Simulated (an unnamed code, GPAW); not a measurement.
**TeMoS (model structure) sheet: optical absorption**

A sheet has no bulk dielectric constant, so the results for TeMoS (model structure) are given per area. The cell was made here by substitution or stacking, whether or not such a phase is known. The cell is first relaxed with the unnamed code.

Method: DFT, PBE, plane-wave PAW (GPAW data sets), scalar-relativistic, RPA, optical limit, in GPAW 26.7.0.

Report form: the programs' logs are mostly left out.

## Step 1: Set-up

The cell holds 3 atoms: 1 Te, 1 Mo and 1 S. Cell: a = 3.392 Å, b = 3.392 Å, c = 30.487 Å, α = 90.0°, β = 90.0°, γ = 120.0°. All Se replaced by Te in a single layer of MoSeS. Vacuum lies along c. The height across the vacuum is the one that the program set for its solve, not the one typed.

## Step 2: Relaxation

Spectra hang on bond lengths, so the cell is first brought to its minimum.

This step: DFT, PBE, plane-wave PAW, default files, scalar-relativistic, relaxation (unnamed code).

Input file input.yaml:

```yaml
crystal:
  lattice:
    - [3.3915367431, 0.0, 0.0]
    - [-1.6957683715, 2.9371569774, 0.0]
    - [0.0, 0.0, 19.20653151]
  atoms:
    - { symbol: Te, position: [0.6666666667, 0.3333333333, 0.41295691] }
    - { symbol: Mo, position: [0.0, 0.0, 0.50465581] }
    - { symbol: S, position: [0.6666666667, 0.3333333333, 0.58704309] }
  periodic: [true, true, false]
kpoints:
  mp_grid: { grid: [8, 8, 1] }
scf:
  occupations: { method: fermi_dirac, width: 0.05 }
hamiltonian:
  xc: pbe
output:
  forces: true
  stress: true
relax:
  f_tol: 0.02
  max_steps: 50
  cell: {}
```

Launch:

```
$ dft run input.yaml --threads 1 --pin off --max-ram 4096MiB --backend cpu --events-out ev --progress --plain --runs-dir out
```

The job ended after 75 s (1 thread of Arm Neoverse N1, shared host; peak memory 0.46 GiB).

With the open boundary the program solves in a cell lengthened to 30.5 Å along the normal; volumes below are of that cell.

The steps of the relaxation:

```tsv
step	energy less that of the first step (eV)	largest force component (eV/Å)	volume (Å³)
1	0.0000	3.0413	303.70
2	0.0728	2.2546	301.88
3	-0.1859	0.2684	303.42
4	-0.1914	0.0817	299.05
5	-0.1917	0.0263	299.32
6	-0.1918	0.0005	299.36
7*	-0.1916	0.0005	299.36
```

Relaxation steps marked * repeat the geometry before them on a plane-wave basis chosen anew for their cell, so energy and pressure can jump there. Relaxation step 2 was tried and not accepted.

The run keeps the 6 symmetry operations that it works with, so distortions that break them were not tested.

```tsv
cell as run	before	after	change
a (Å)	3.392	3.367	-0.7 %
b (Å)	3.392	3.367	-0.7 %
```

The atoms that moved most (Å, along periodic axes as changes of fractional coordinates times the final cell, across vacuum about the mean position):

```tsv
atom	dx	dy	dz	length
Mo2	0.000	0.000	0.084	0.084
Te1	0.000	0.000	-0.058	0.058
S3	0.000	0.000	-0.026	0.026
```

The relaxed structure:

```
Te Mo S
1.0
     3.36722    0.00000    0.00000
    -1.68361    2.91610    0.00000
     0.00000    0.00000   30.48718
Te Mo S
1 1 1
Direct
  0.66667 0.33333 0.25825
  0.00000 0.00000 0.32069
  0.66667 0.33333 0.36897
```

The relaxation ends with a largest force component of 4.8e-4 eV/Å.

## Step 3: Ground state

First the ground state: is it a metal or has it a gap?

This step: DFT, PBE, plane-wave PAW (GPAW data sets), scalar-relativistic, ground state (GPAW 26.7.0).

The cell differs from the one that the last finished run ended in (c 30.487 → 19.207 Å).

Input file gs.py:

```python
from ase import Atoms
from ase.dft.bandgap import bandgap
from gpaw import GPAW, PW, FermiDirac

atoms = Atoms(['Te', 'Mo', 'S'],
              cell=[[3.367222236825, 0.000000000000, 0.000000000000],
                    [-1.683611118412, 2.916099997278, 0.000000000000],
                    [0.000000000000, 0.000000000000, 19.206531510000]],
              scaled_positions=[[0.666666666667, 0.333333333333, 0.412120842600],
                                [0.000000000000, 0.000000000000, 0.511240826400],
                                [0.666666666667, 0.333333333333, 0.587879157400]],
              pbc=[True, True, False])
atoms.calc = GPAW(mode=PW(400), xc='PBE', kpts={'size': (8, 8, 1), 'gamma': True},
                  occupations=FermiDirac(0.05), maxiter=150, txt='gs.txt')
print('energy (eV)', atoms.get_potential_energy())
print('Fermi level (eV)', atoms.calc.get_fermi_level())
print('valence electrons', atoms.calc.get_number_of_electrons())
print('gap (eV)', bandgap(atoms.calc, output=None)[0])
print('direct gap (eV)', bandgap(atoms.calc, direct=True, output=None)[0])
atoms.calc.write('gs.gpw')
```

Launch:

```
$ OMP_NUM_THREADS=1 python gs.py
```

Read-outs, printed or worked out from the files:

| Quantity | Value |
| --- | --- |
| energy | -20.08 eV |
| Fermi energy | -0.1335 eV |
| gap on the k-mesh | 1.114 eV |
| direct gap on the mesh | 1.531 eV |
| electrons | 26 |

There is a gap, 1.11 eV on this mesh (points off the mesh can give less), so no carriers' term is needed.

## Step 4: Bands for the response

The response needs many more empty bands than the density does.

This step: DFT, PBE, plane-wave PAW (GPAW data sets), scalar-relativistic, bands at fixed density (GPAW 26.7.0).

Input file nscf.py:

```python
from ase.dft.bandgap import bandgap
from gpaw import GPAW, FermiDirac

calc = GPAW('gs.gpw').fixed_density(kpts={'size': (24, 24, 1), 'gamma': True}, nbands=53, convergence={'bands': 47},
                                    occupations=FermiDirac(0.001), txt='nscf.txt')
print('gap (eV)', bandgap(calc, output=None)[0])
print('direct gap (eV)', bandgap(calc, direct=True, output=None)[0])
print('top band over the Fermi level (eV)', min(calc.get_eigenvalues(kpt=k)[46] for k in range(len(calc.get_ibz_k_points()))) - calc.get_fermi_level())
calc.write('full.gpw', mode='all')
```

Launch:

```
$ OMP_NUM_THREADS=1 python nscf.py
```

Numbers from this step:

```
gap on the k-mesh      : 1.004 eV
direct gap on the mesh : 1.384 eV
```

## Step 5: Dielectric function, RPA

Transitions between filled and empty bands, summed over the zone, give the optical response, so mesh, band count and broadening shape it.

The induced potential is part of this response.

This step: DFT, PBE, plane-wave PAW (GPAW data sets), scalar-relativistic, RPA, optical limit (GPAW 26.7.0).

Input file df.py:

```python
from gpaw.response.df import DielectricFunction

df = DielectricFunction('full.gpw', frequencies={'type': 'nonlinear', 'domega0': 0.03, 'omega2': 8},
                        ecut=30,
                        eta=0.1,
                        nbands=47,
                        truncation='2D',
                        txt='df.txt')
for direction in ['x', 'z']:
    df.get_polarizability(xc='RPA', direction=direction, filename=f'df_{direction}.csv')
```

Launch:

```
$ OMP_NUM_THREADS=1 python df.py
```

Read-outs, printed or worked out from the files:

```
static polarisability along x : 8.354 Å
strongest absorbance peak     : 3.209 eV
peak absorbance               : 20.22 %
```

Values under the direct gap are tails of Lorentzian lines. The absorbance of the free sheet, E ∥ x by photon energy; read off at these points:

```tsv
photon energy (eV)	absorbance of the free sheet, E ∥ x (%)
0.00	0
0.50	0.0426
1.00	0.279
1.50	3.54
2.00	9.05
2.50	14.4
2.74	19.1
3.00	16.9
3.22	20.2
3.50	18.8
4.00	14.3
4.11	15.4
4.50	13.0
5.00	12.2
5.32	14.1
5.50	14.0
6.00	11.1
6.50	7.77
7.00	7.82
7.50	7.81
8.00	7.76
8.50	8.81
9.00	11.1
9.15	11.4
9.50	10.5
10.00	10.2
10.50	9.76
11.00	9.16
11.50	7.83
12.00	8.13
12.50	6.97
13.00	6.13
13.50	6.57
14.00	5.80
14.50	5.57
15.00	4.93
15.50	4.34
16.00	4.56
16.50	5.11
```

The Im polarisability per area has structure finer than the step of the table below, so its rows give means over 0.5 eV, whole bins alone (the curve runs from 0 to 16.6 eV). Peaks (eV: height): E ∥ x 1.91: 8.65, 2.70: 13.7, 3.18: 12.6.

Values under the direct gap are tails of Lorentzian lines. Im polarisability per area against photon energy; means over each step:

```tsv
photon energy (eV)	E ∥ x (Å)	E ∥ z (Å)
0.5	0.139	2.3e-4
1.0	0.505	5.2e-4
1.5	3.77	0.00145
2.0	7.43	0.00520
2.5	10.9	0.00943
3.0	11.6	0.00845
3.5	10.2	0.0116
4.0	6.72	0.0150
4.5	5.06	0.0167
5.0	4.38	0.0207
5.5	4.52	0.0412
6.0	3.21	0.0438
6.5	1.94	0.0561
7.0	1.87	0.0663
7.5	1.81	0.0722
8.0	1.70	0.0756
8.5	1.80	0.0817
9.0	2.15	0.0954
9.5	1.97	0.0938
10.0	1.73	0.104
10.5	1.59	0.123
11.0	1.44	0.120
11.5	1.19	0.120
12.0	1.15	0.121
12.5	0.931	0.151
13.0	0.808	0.177
13.5	0.803	0.185
14.0	0.703	0.198
14.5	0.647	0.215
15.0	0.551	0.204
15.5	0.467	0.233
16.0	0.476	0.257
```

Table of Re polarisability per area by photon energy:

```tsv
photon energy (eV)	E ∥ x (Å)	E ∥ z (Å)
0	8.35	0.420
1	9.91	0.423
2	8.38	0.430
3	3.59	0.434
4	-1.20	0.444
5	-0.922	0.468
6	-2.71	0.469
7	-1.04	0.478
8	-0.803	0.478
9	-0.562	0.494
10	-1.05	0.508
11	-1.18	0.507
12	-1.13	0.550
13	-0.934	0.578
14	-0.926	0.601
15	-0.876	0.614
16	-0.668	0.704
```

## Step 6: Outcome

- static polarisability along x: 8.35 Å
- strongest absorbance peak: 3.21 eV
- peak absorbance: 20.2 %

At this level (PBE, RPA) the TeMoS sheet has a static in-plane polarisability of 8.35 Å and absorbs 9.3 % of green light at normal incidence. In the base run the highest peak of the absorbance is 20.2 % of normally incident light, at 3.21 eV (E ∥ x, up to 17 eV). On the mesh the gap is 1.00 eV and the least direct gap 1.38 eV, so on this mesh the band edges lie at different points. Excitons and phonon-assisted transitions are missing; PBE gaps are as a rule too small, which pulls the onset down and the polarisability up. Spin-orbit coupling is left out although heavy atoms are present. The sum runs over mesh points, so small or evenly spaced maxima can still be ripples of the mesh. The curves end at 17 eV, about where the summed bands run out. GPAW gives the polarisability directly, with the Coulomb interaction cut off across the sheet. In this version of GPAW the matrix elements of the optical limit are incomplete, which can lower ε − 1 by up to a tenth where first-row anions or d states rule, and shift it by more in d metals.

[Machine, clock and banner lines and Python warnings are left out of the logs.]

[Logs are printed without paths, hosts, clocks, repeated set-up lines and the standing remarks that a program may print on its own settings, such as how far it seeks lower states.]

[Hosts, paths, dates, database ids (printed as entryN), source tags and the programs' standing remarks are cut or masked in the printed files.]
